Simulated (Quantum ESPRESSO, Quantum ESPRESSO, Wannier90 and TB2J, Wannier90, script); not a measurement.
# NiPt: a test of exchange couplings that could not be completed

Aim: exchange couplings of NiPt from a Wannier model, and a test of them on the energies of other orders.

Calculated with Quantum ESPRESSO, Wannier90 and TB2J; PBE, plane waves, collinear spins.

## 1. The structure

It takes space group P4/mmm (No. 123, tetragonal). Conventional cell: a = 2.710 Å, b = 2.710 Å, c = 3.578 Å, α = 90.00°, β = 90.00°, γ = 90.00°. Nearest to Ni lie 8 Pt at 2.62 Å and 4 Ni at 2.71 Å. Nearest to Pt lie 8 Ni at 2.62 Å and 4 Pt at 2.71 Å. Farther neighbours are not listed.

The cell is taken from the Materials Project. The cell comes from a database of computed structures and need not be a phase that has been made.

## 2. Collinear state

Isotropic couplings come from the two spin channels of a collinear state, so this run has no spin–orbit coupling. It also sets the energy scale for the windows.

Starting order: parallel moments.

Contents of scf.in:

```
&control
  calculation = 'scf', prefix = 'w', outdir = './tmp', pseudo_dir = './pseudo'
/
&system
  ibrav = 0, nat = 2, ntyp = 2
  ecutwfc = 83
  occupations = 'smearing', smearing = 'fd', degauss = 0.003675
  nbnd = 29
  nspin = 2
  starting_magnetization(1) = 0.083
/
&electrons
  conv_thr = 1e-09, mixing_beta = 0.4, mixing_mode = 'plain', electron_maxstep = 100
/
CELL_PARAMETERS angstrom
 2.70993979 0.00000000 0.00000000
 0.00000000 2.70993979 0.00000000
 0.00000000 0.00000000 3.57832000
ATOMIC_SPECIES
 Ni 1.0 Ni.upf
 Pt 1.0 Pt.upf
ATOMIC_POSITIONS crystal
 Ni 0.50000000 0.50000000 0.50000000
 Pt 0.00000000 0.00000000 0.00000000
K_POINTS automatic
 8 8 6 0 0 0
```

The run is started by

```console
OMP_NUM_THREADS=1 mpirun -n 4 pw.x -nk 4 -in scf.in > scf.out
```

What it wrote:

```text
[excerpt: banner, timings and solver notes left out]
Program PWSCF v.7.5 starts
     bravais-lattice index     =            0
     lattice parameter (alat)  =       5.1210  a.u.
     unit-cell volume          =     177.3352 (a.u.)^3
     number of atoms/cell      =            2
     number of atomic types    =            2
     number of electrons       =        36.00
     number of Kohn-Sham states=           29
     kinetic-energy cutoff     =      83.0000  Ry
     charge density cutoff     =     332.0000  Ry
     scf convergence threshold =      1.0E-09
     mixing beta               =       0.4000
     number of iterations used =            8  plain     mixing
     Exchange-correlation= PBE
                           (   1   4   3   4   0   0   0)
     celldm(1)=   5.121044  celldm(2)=   0.000000  celldm(3)=   0.000000
     celldm(4)=   0.000000  celldm(5)=   0.000000  celldm(6)=   0.000000
     crystal axes: (cart. coord. in units of alat)
               a(1) = (   1.000000   0.000000   0.000000 )
               a(2) = (   0.000000   1.000000   0.000000 )
               a(3) = (   0.000000   0.000000   1.320443 )
     reciprocal axes: (cart. coord. in units 2 pi/alat)
               b(1) = (  1.000000  0.000000  0.000000 )
               b(2) = (  0.000000  1.000000  0.000000 )
               b(3) = (  0.000000  0.000000  0.757322 )
     PseudoPot. # 1 for Ni read from file:
     ./pseudo/Ni.upf
     Pseudo is Norm-conserving + core correction, Zval = 18.0
     Generated using ONCVPSP code by D. R. Hamann
     PseudoPot. # 2 for Pt read from file:
     ./pseudo/Pt.upf
     Pseudo is Norm-conserving + core correction, Zval = 18.0
     Generated using ONCVPSP code by D. R. Hamann
     atomic species   valence    mass     pseudopotential
     Ni               18.00     1.00000     Ni( 1.00)
     Pt               18.00     1.00000     Pt( 1.00)
     Starting magnetic structure
     atomic species   magnetization
     Ni              0.083
     Pt              0.000
     16 Sym. Ops., with inversion, found
   Cartesian axes
     site n.     atom                  positions (alat units)
         1        Ni     tau(   1) = (   0.5000000   0.5000000   0.6602213  )
         2        Pt     tau(   2) = (   0.0000000   0.0000000   0.0000000  )
     number of k points=    60  Fermi-Dirac smearing, width (Ry)=  0.0037
[... cut ...]
     total energy              =    -596.77661928 Ry
     estimated scf accuracy    <       0.00000078 Ry
     total magnetization       =     1.17 Bohr mag/cell
     absolute magnetization    =     1.27 Bohr mag/cell
     iteration # 11     ecut=    83.00 Ry     beta= 0.40
     total energy              =    -596.77661936 Ry
     estimated scf accuracy    <       0.00000021 Ry
     total magnetization       =     1.17 Bohr mag/cell
     absolute magnetization    =     1.27 Bohr mag/cell
     iteration # 12     ecut=    83.00 Ry     beta= 0.40
     total energy              =    -596.77661938 Ry
     estimated scf accuracy    <          4.3E-09 Ry
     total magnetization       =     1.17 Bohr mag/cell
     absolute magnetization    =     1.27 Bohr mag/cell
     iteration # 13     ecut=    83.00 Ry     beta= 0.40
     Magnetic moment per site  (integrated on atomic sphere of radius R)
     atom   1 (R=0.399)  charge= 16.9367  magn=  0.8291
     atom   2 (R=0.399)  charge= 15.5833  magn=  0.3819
     End of self-consistent calculation
     Number of k-points >= 100: set verbosity='high' to print the bands.
     the Fermi energy is    21.1315 ev
!    total energy              =    -596.77661938 Ry
     estimated scf accuracy    <          7.1E-10 Ry
     smearing contrib. (-TS)   =      -0.00181295 Ry
     internal energy E=F+TS    =    -596.77480643 Ry
     The total energy is F=E-TS. E is the sum of the following terms:
     one-electron contribution =    -222.47307554 Ry
     hartree contribution      =     135.83973999 Ry
     xc contribution           =     -90.44048534 Ry
     ewald contribution        =    -419.70098554 Ry
     total magnetization       =     1.17 Bohr mag/cell
     absolute magnetization    =     1.27 Bohr mag/cell
     convergence has been achieved in  13 iterations
     XML data file, charge density, pseudopotentials, collected wavefunctions
     Called by init_run:
     Called by electrons:
     Called by c_bands:
     Called by *egterg:
     Called by h_psi:
                                        0.00s GPU  (    1188 calls)
     General routines
     Parallel routines
=------------------------------------------------------------------------------=
   JOB DONE.
=------------------------------------------------------------------------------=
=------------------------------------------------------------------------------=
   JOB DONE.
=------------------------------------------------------------------------------=
```

The job ended after 25 s (4 MPI ranks of Arm Neoverse V2, shared host).

Numbers from this step:

* Fermi energy: 21.13 eV
* magnetization: 1.17 μB
* absolute magnetization: 1.27 μB

Spin moment in the sphere by atom:

```
atom  spin moment in the sphere (μB)
 Ni1                           0.829
 Pt2                           0.382
```

The run ends ferromagnetic, in the typed pattern.

## 3. Non-self-consistent run

This interface needs every point of a uniform mesh, without symmetry, and many empty states for the outer window.

Contents of nscf.in:

```
&control
  calculation = 'nscf', prefix = 'w', outdir = './tmp', pseudo_dir = './pseudo', verbosity = 'low'
/
&system
  ibrav = 0, nat = 2, ntyp = 2
  ecutwfc = 83
  occupations = 'smearing', smearing = 'fd', degauss = 0.003675
  nbnd = 46
  nspin = 2
  starting_magnetization(1) = 0.083
  nosym = .true., noinv = .true.
/
&electrons
  conv_thr = 1e-09, mixing_beta = 0.4, mixing_mode = 'plain', electron_maxstep = 100, diago_full_acc = .true.
/
CELL_PARAMETERS angstrom
 2.70993979 0.00000000 0.00000000
 0.00000000 2.70993979 0.00000000
 0.00000000 0.00000000 3.57832000
ATOMIC_SPECIES
 Ni 1.0 Ni.upf
 Pt 1.0 Pt.upf
ATOMIC_POSITIONS crystal
 Ni 0.50000000 0.50000000 0.50000000
 Pt 0.00000000 0.00000000 0.00000000
K_POINTS crystal
100
 0.0000000000 0.0000000000 0.0000000000 0.01000000
 0.0000000000 0.0000000000 0.2500000000 0.01000000
 0.0000000000 0.0000000000 0.5000000000 0.01000000
 ... (the rest of the uniform mesh)
```

The run is started by

```console
OMP_NUM_THREADS=1 mpirun -n 4 pw.x -nk 4 -in nscf.in > nscf.out
```

What it wrote:

```text
[excerpt: banner, timings and solver notes left out]
[banner, memory and clock lines left out]
     bravais-lattice index     =            0
     lattice parameter (alat)  =       5.1210  a.u.
     unit-cell volume          =     177.3352 (a.u.)^3
     number of atoms/cell      =            2
     number of atomic types    =            2
     number of electrons       =        36.00
     number of Kohn-Sham states=           46
     kinetic-energy cutoff     =      83.0000  Ry
     charge density cutoff     =     332.0000  Ry
[...]
new r_m :   0.3991 (alat units)  2.0436 (a.u.) for type    2
     The potential is recalculated from file :
     ./tmp/w.save/charge-density
     Starting wfcs are   20 randomized atomic wfcs +   26 random wfcs
     Band Structure Calculation
     End of band structure calculation
     Number of k-points >= 100: set verbosity='high' to print the bands.
     the Fermi energy is    21.1227 ev
     (compare with:    21.1315 eV, computed in scf)
     XML data file, pseudopotentials, collected wavefunctions
                                        0.00s GPU  (    1724 calls)
                                        0.00s GPU  (    1724 calls)
```

Run time: 44 s. Hardware: 4 MPI ranks; 2.9 min of CPU time.

## 4. The interface to Wannier90, spin up

Overlaps and projections are written for Wannier90; the same call with spin_component = 'down' serves the other channel.

Contents of pw2wan.in:

```
&inputpp
  outdir = './tmp', prefix = 'w', seedname = 'w_up'
  write_mmn = .true., write_amn = .true., spin_component = 'up'
/
```

The run is started by

```console
OMP_NUM_THREADS=1 mpirun -n 4 pw2wannier90.x -in pw2wan.in > pw2wannier90_up.out
```

What it wrote:

```text
[excerpt: banner, timings and solver notes left out]
[banner, memory and clock lines left out]
     Reading nscf_save data
     ./tmp/w.save/
     IMPORTANT: XC functional enforced from input :
     Exchange-correlation= PBE
                           (   1   4   3   4   0   0   0)
     Any further DFT definition will be discarded
     Please, verify this is what you really want
     Reading collected, re-writing distributed wavefunctions
      Spin CASE ( up )
  Wannier mode is: standalone
  -----------------
  *** Reading nnkp
  -----------------
[...]
[... cut ...]
    0.000000    0.000000    0.000000  2  4  1    1.000000
    0.000000    0.000000    0.000000  2  5  1    1.000000
  Reading data about k-point neighbours
  All neighbours are found
  Opening pp-files
  *** Compute  A projections
  Number of local k points =      200
  AMN calculated
  ---------------
  *** Compute  M
  ---------------
  Number of local k points =      200
  MMN calculated
  *** Orbital terms are not computed
  *** SHC terms are not computed
  ----------------
  *** Write bands
  ----------------
  *** Plot info is not printed
  *** Parity info is not printed
  ------------
  *** Stop pp
  ------------
     Internal routines:
     Internal routines:
```

The job ended after 12 s (4 MPI ranks; 46 s of CPU time).

## 5. Wannier90, spin up

The subspace is chosen for smoothness across the zone with the frozen states kept; with no localisation steps the functions are the projections of the trial orbitals on that subspace.

Contents of w_up.win:

```
num_wann = 18
num_bands = 38
exclude_bands = 1-8
dis_win_max = 68.57
dis_froz_max = 24.13
dis_num_iter = 100
dis_conv_tol = 1e-7
dis_mix_ratio = 0.8
num_iter = 0
conv_tol = 1e-6
conv_window = 4
num_print_cycles = 50
guiding_centres = true
write_hr = true
write_xyz = true
begin projections
f=0.500000,0.500000,0.500000:s;p;d
f=0.000000,0.000000,0.000000:s;p;d
end projections
begin unit_cell_cart
ang
 2.70993979 0.00000000 0.00000000
 0.00000000 2.70993979 0.00000000
 0.00000000 0.00000000 3.57832000
end unit_cell_cart
begin atoms_frac
Ni 0.50000000 0.50000000 0.50000000
Pt 0.00000000 0.00000000 0.00000000
end atoms_frac
mp_grid = 5 5 4
begin kpoints
 0.0000000000 0.0000000000 0.0000000000
 0.0000000000 0.0000000000 0.2500000000
 0.0000000000 0.0000000000 0.5000000000
 ... (the rest of the uniform mesh)
end kpoints
```

The run is started by

```console
OMP_NUM_THREADS=1 mpirun -n 4 wannier90.x w_up > wannier90_up.out
```

What it wrote:

```text
[excerpt: banners, tables of k-points and intermediate centres left out]
                                    SYSTEM
                                    ------
                              Lattice Vectors (Ang)
                    a_1     2.709940   0.000000   0.000000
                    a_2     0.000000   2.709940   0.000000
                    a_3     0.000000   0.000000   3.578320
                   Unit Cell Volume:      26.27837  (Ang^3)
                        Reciprocal-Space Vectors (Ang^-1)
                    b_1     2.318570   0.000000   0.000000
[...]
 All done: wannier90 exiting
```

Numbers from this step:

* gauge-invariant spread: 11.18 Å²
* diagonal spread: 0 Å²
* off-diagonal spread: 8.893 Å²
* total spread: 20.07 Å²

Interpolated by postw90 (geninterp) along a path through the zone, the model misses the run's bands near the Fermi energy by 32 meV r.m.s. (190 meV at most).

## 6. Wannier90, spin down

w_dn.win is the same file as w_up.win; the overlaps are those of the other spin channel.

The run is started by

```console
OMP_NUM_THREADS=1 mpirun -n 4 wannier90.x w_dn > wannier90_dn.out
```

What it wrote:

```text
[excerpt: banners, tables of k-points and intermediate centres left out]
                                    SYSTEM
                                    ------
                              Lattice Vectors (Ang)
                    a_1     2.709940   0.000000   0.000000
                    a_2     0.000000   2.709940   0.000000
                    a_3     0.000000   0.000000   3.578320
                   Unit Cell Volume:      26.27837  (Ang^3)
                        Reciprocal-Space Vectors (Ang^-1)
                    b_1     2.318570   0.000000   0.000000
[...]
 All done: wannier90 exiting
```

Hardware: 4 MPI ranks.

This step gave:

* gauge-invariant spread: 11.28 Å²
* diagonal spread: 0 Å²
* off-diagonal spread: 8.985 Å²
* total spread: 20.26 Å²

Interpolated by postw90 (geninterp) along a path through the zone, the model misses the run's bands near the Fermi energy by 31 meV r.m.s. (200 meV at most).

(Continued in part 2 of 2.)

[Logs and program files are shortened in this print: banners, set-up blocks, solver, clock and traceback lines can be left out without a mark of their own.]

[Logs are printed without paths, hosts, clocks, repeated set-up lines and the standing remarks that a program may print on its own settings, such as how far it seeks lower states.]

[Hosts, paths, dates, database ids (printed as entryN), source tags and the programs' standing remarks are cut or masked in the printed files.]

[Where a cell is said to come from a database of computed structures, the database is the Materials Project.]

[Lattice constants of own cells that a recipe calls measured were typed without a cited source.]
